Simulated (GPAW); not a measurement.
# Energy-loss spectra of Se at finite momentum

What would EELS show for Se at finite q?

Method: DFT, PBE, plane-wave PAW (GPAW data sets), scalar-relativistic, RPA, finite momentum transfer, in GPAW 26.7.0.

## 1. Starting point

The structure is trigonal, space group P3_221 (No. 154). The conventional cell has a = 4.355 Å, b = 4.355 Å, c = 4.949 Å, α = 90.00°, β = 90.00°, γ = 120.00°. Se has 2 Se at 2.32 Å nearest.

## 2. Ground state

First the ground state: is it a metal or has it a gap?

This step: DFT, PBE, plane-wave PAW (GPAW data sets), scalar-relativistic, ground state (GPAW 26.7.0).

Contents of gs.py:

```python
from ase import Atoms
from ase.dft.bandgap import bandgap
from gpaw import GPAW, PW, FermiDirac

atoms = Atoms(['Se', 'Se', 'Se'],
              cell=[[4.355170000000, 0.000000000000, 0.000000000000],
                    [-2.177585000000, 3.771687857800, 0.000000000000],
                    [0.000000000000, 0.000000000000, 4.949450000000]],
              scaled_positions=[[0.783000000000, 0.783000000000, 0.500000000000],
                                [0.000000000000, 0.217000000000, 0.833333333333],
                                [0.217000000000, 0.000000000000, 0.166666666667]],
              pbc=[True, True, True])
atoms.calc = GPAW(mode=PW(450), xc='PBE', kpts={'size': (6, 6, 5), 'gamma': True},
                  occupations=FermiDirac(0.05), maxiter=150, txt='gs.txt')
print('energy (eV)', atoms.get_potential_energy())
print('Fermi level (eV)', atoms.calc.get_fermi_level())
print('valence electrons', atoms.calc.get_number_of_electrons())
print('gap (eV)', bandgap(atoms.calc, output=None)[0])
print('direct gap (eV)', bandgap(atoms.calc, direct=True, output=None)[0])
atoms.calc.write('gs.gpw')
```

Run with:

```bash
$ OMP_NUM_THREADS=1 python gs.py
```

Numbers of over 12 decimals in the logs are rounded to 6 here.

The log of the run:

```text
__  _  _
 | _ |_)|_||  |
 |__||  | ||/\| - 26.7.0

Versions:
  Python: 3.12.14
  ASE:    3.29.0
  Numpy:  2.5.5
  Scipy:  1.18.1
  Libxc:  7.0.0

Input parameters:
  mode=PW(ecut=450.000000),
  kpts=MonkhorstPack(size=(6, 6, 5), gamma=True),
  maxiter=150,
  occupations=Occupations(name='fermi-dirac', width=0.05, fixmagmom=False),
  xc=XC(name='PBE')

Diagonalizing LCAO Hamiltonian
Converting LCAO to pw mode

       Se
[...]
|         10 |         6.623 |     0.000 |
|         11 |         7.016 |     0.000 |

Gap: 1.440 eV
Transition (v -> c):
  (s=0, k=51, n=8, [0.50, 0.33, 0.40]) -> (s=0, k=38, n=9, [0.33, 0.33, 0.40])
Direct/indirect transitions are different
Direct gap: 1.460 eV
Transition at: (s=0, k=38, n=8, [0.33, 0.33, 0.40])

--- standard output ---
energy (eV) -10.316338
Fermi level (eV) 5.197966
valence electrons 18.0
gap (eV) 1.440093
direct gap (eV) 1.459575
[key lines of the parts left out:]
Converged in 9 steps
Free energy:     -10.316338
dipole moment: (-8.017607, -13.886902, 0.000055)  # |e|*Ang
```

Wall time 16 s (1 thread of Arm Neoverse V2, shared host); peak memory 0.17 GiB.

Read-outs, printed or worked out from the files:

- energy: -10.32 eV
- Fermi energy: 5.198 eV
- gap on the k-mesh: 1.440 eV
- direct gap on the mesh: 1.460 eV
- electrons: 18

There is a gap, 1.44 eV on this mesh (points off the mesh can give less).

## 3. Bands for the response

The response needs many more empty bands than the density does.

This step: DFT, PBE, plane-wave PAW (GPAW data sets), scalar-relativistic, bands at fixed density (GPAW 26.7.0).

Contents of nscf.py:

```python
from ase.dft.bandgap import bandgap
from gpaw import GPAW, FermiDirac

calc = GPAW('gs.gpw').fixed_density(kpts={'size': (12, 12, 12), 'gamma': True}, nbands=54, convergence={'bands': 48},
                                    occupations=FermiDirac(0.001), txt='nscf.txt')
print('gap (eV)', bandgap(calc, output=None)[0])
print('direct gap (eV)', bandgap(calc, direct=True, output=None)[0])
print('top band over the Fermi level (eV)', min(calc.get_eigenvalues(kpt=k)[47] for k in range(len(calc.get_ibz_k_points()))) - calc.get_fermi_level())
calc.write('full.gpw', mode='all')
```

Run with:

```bash
$ OMP_NUM_THREADS=1 python nscf.py
```

The log of the run:

```text
Diagonalizing LCAO Hamiltonian
Converting LCAO to pw mode
convergence criteria:
- Maximum integral of absolute [eigenst]ate change: 4e-08 eV^2 / valence electron
maximum number of iterations: 150

SCF iterations
|iter     |      energy | eigst |  dens |
|iter:   1||             | +3.74 |       |
|iter:   2||             | +2.47 |       |
|iter:   3||             | +1.48 |       |
[...]
|iter:  12||             | -6.52 |       |
|iter:  13||             | -7.11 |       |
|iter:  14||             | -7.57c|       |
SCF steps: 14
  __  _  _
 | _ |_)|_||  |
 |__||  | ||/\| - 26.7.0

Versions:
  Python: 3.12.14
  ASE:    3.29.0
  Numpy:  2.5.5
  Scipy:  1.18.1
  Libxc:  7.0.0

Input parameters:
  mode=PW(ecut=450.000000),
  convergence={'bands': 48},
  gpts=array([24, 24, 25]),
  kpts=MonkhorstPack(size=(12, 12, 12), gamma=True),
  maxiter=150,
  nbands=54,
  occupations=Occupations(name='fermi-dirac', width=0.001, fixmagmom=False),
  parallel={},
  xc=XC(name='PBE')

--- standard output ---
gap (eV) 0.962876
direct gap (eV) 1.187398
top band over the Fermi level (eV) 28.130360
```

Elapsed: 15 min, on 1 thread; peak memory 1 GiB.

Read-outs, printed or worked out from the files:

| Property | Result |
| --- | --- |
| gap on the k-mesh | 0.9629 eV |
| direct gap on the mesh | 1.187 eV |

## 4. Loss at finite momentum

The inverse dielectric function at finite momentum is what electrons and inelastic X-rays measure.

This step: DFT, PBE, plane-wave PAW (GPAW data sets), scalar-relativistic, RPA, finite momentum transfer (GPAW 26.7.0).

Contents of eels.py:

```python
import numpy as np
from gpaw.response.df import DielectricFunction

df = DielectricFunction('full.gpw', frequencies={'type': 'nonlinear', 'domega0': 0.03, 'omega2': 8},
                        ecut=50,
                        eta=0.2,
                        nbands=48,
                        txt='df.txt')
for i, q_c in enumerate([[0.0833333333, 0.0833333333, 0.0000000000], [0.1666666667, 0.1666666667, 0.0000000000], [0.3333333333, 0.3333333333, 0.0000000000], [0.5000000000, 0.5000000000, 0.0000000000]]):
    df.get_eels_spectrum(xc='RPA', q_c=np.array(q_c), filename=f'eels_{i}.csv')
```

Run with:

```bash
$ OMP_NUM_THREADS=1 python eels.py
```

The log of the run:

```text
Using integrator: PointIntegrator
NonLinearFrequencyDescriptor(from 0.000 to 47.973 eV, 460 points)
Nonperiodic BCs:  [False False False]
Using integrator: PointIntegrator
NonLinearFrequencyDescriptor(from 0.000 to 47.973 eV, 460 points)
Nonperiodic BCs:  [False False False]

Calculating chi0 body with:
    Ground state adapter containing:
    Number of spins: 1
    Number of kpoints: 1728
    Number of irreducible kpoints: 476
    Number of completely occupied states: 9
    Number of partially occupied states: 9

    Linear response parametrization:
    q_c: [0.0833333333, 0.0833333333, 0.0]
    Number of frequency points: 460
    Planewave cutoff: 50.0
    Number of bands: 48
    Number of planewaves: 67
    Broadening (eta): 0.2

Integrating chi0 body.

Symmetries of q_c:
    Direct symmetries (Uq -> q): 2
    Indirect symmetries (TUq -> q): 0
In total 2 allowed symmetries.

876 groups of equivalent kpoints. 49.305556% reduction.

Integral kind: spectral function
```

The job ended after 4.1 min (1 thread; peak memory 0.34 GiB).

Read-outs, printed or worked out from the files:

```
centre of weight of the strongest loss peak in the window : 20.35 eV
```

The momentum lies along (0.50, 0.87, 0.00); shown as far as the bands summed reach, 28 eV. The loss function −Im 1/ε(q,E) by energy loss; read off at these points:

| energy loss (eV) | q = 0.24 Å⁻¹ | q = 0.48 Å⁻¹ | q = 0.96 Å⁻¹ | q = 1.44 Å⁻¹ |
| --- | --- | --- | --- | --- |
| 0.0 | 0 | 0 | 0 | 0 |
| 1.0 | 0.00795 | 0.00544 | 0.00301 | 0.00192 |
| 2.0 | 0.0482 | 0.0381 | 0.0160 | 0.00986 |
| 3.0 | 0.0799 | 0.0714 | 0.0424 | 0.0311 |
| 4.0 | 0.146 | 0.131 | 0.0823 | 0.0577 |
| 5.0 | 0.331 | 0.278 | 0.147 | 0.0699 |
| 5.8 | 0.359 | 0.288 | 0.146 | 0.0574 |
| 6.0 | 0.330 | 0.259 | 0.135 | 0.0556 |
| 7.0 | 0.211 | 0.192 | 0.124 | 0.0808 |
| 8.0 | 0.208 | 0.207 | 0.182 | 0.154 |
| 9.0 | 0.237 | 0.208 | 0.175 | 0.156 |
| 10.0 | 0.233 | 0.237 | 0.274 | 0.271 |
| 11.0 | 0.291 | 0.302 | 0.306 | 0.229 |
| 12.0 | 0.352 | 0.345 | 0.317 | 0.244 |
| 13.0 | 0.419 | 0.411 | 0.389 | 0.294 |
| 14.0 | 0.565 | 0.539 | 0.474 | 0.314 |
| 15.0 | 0.809 | 0.711 | 0.519 | 0.349 |
| 16.0 | 1.05 | 0.916 | 0.641 | 0.406 |
| 17.0 | 1.33 | 1.12 | 0.740 | 0.449 |
| 18.0 | 1.44 | 1.29 | 0.825 | 0.490 |
| 19.0 | 1.47 | 1.39 | 0.935 | 0.537 |
| 20.0 | 1.62 | 1.51 | 1.00 | 0.565 |
| 20.4 | 1.72 | 1.56 | 1.04 | 0.578 |
| 21.0 | 1.69 | 1.62 | 1.04 | 0.587 |
| 22.0 | 1.64 | 1.62 | 1.18 | 0.690 |
| 23.0 | 1.41 | 1.43 | 1.25 | 0.752 |
| 23.7 | 1.24 | 1.32 | 1.26 | 0.778 |
| 24.0 | 1.17 | 1.25 | 1.25 | 0.774 |
| 25.0 | 0.982 | 1.03 | 1.16 | 0.825 |
| 26.0 | 0.803 | 0.871 | 1.07 | 0.872 |
| 27.0 | 0.694 | 0.748 | 0.982 | 0.895 |
| 28.0 | 0.570 | 0.620 | 0.859 | 0.888 |

The loss function −Im 1/ε(q,E) (q = 0.24 Å⁻¹) has its highest peak at 20.4 eV.

## 5. What came out

- centre of weight of the strongest loss peak in the window (loss at finite momentum, q = 0.24 per Å): 20.4 eV

**Reading.** At q = 0.24 Å⁻¹ the loss function has distinct maxima near 5.7 eV and 20.5 eV. Heights and fine structure depend on the k-mesh and the broadening typed. The window ends at 28 eV, and stronger loss can lie above it. Excitons are missing, and the PBE gap shifts the onset of loss. Besides steps told in other documents, this task had 1 run with a known fault of program or setting; those not told in a step above aren't shown.

[Machine, clock and banner lines and Python warnings are left out of the logs.]

[Logs are printed without paths, hosts, clocks, repeated set-up lines and the standing remarks that a program may print on its own settings, such as how far it seeks lower states.]

[Hosts, paths, dates, database ids (printed as entryN), source tags and the programs' standing remarks are cut or masked in the printed files.]
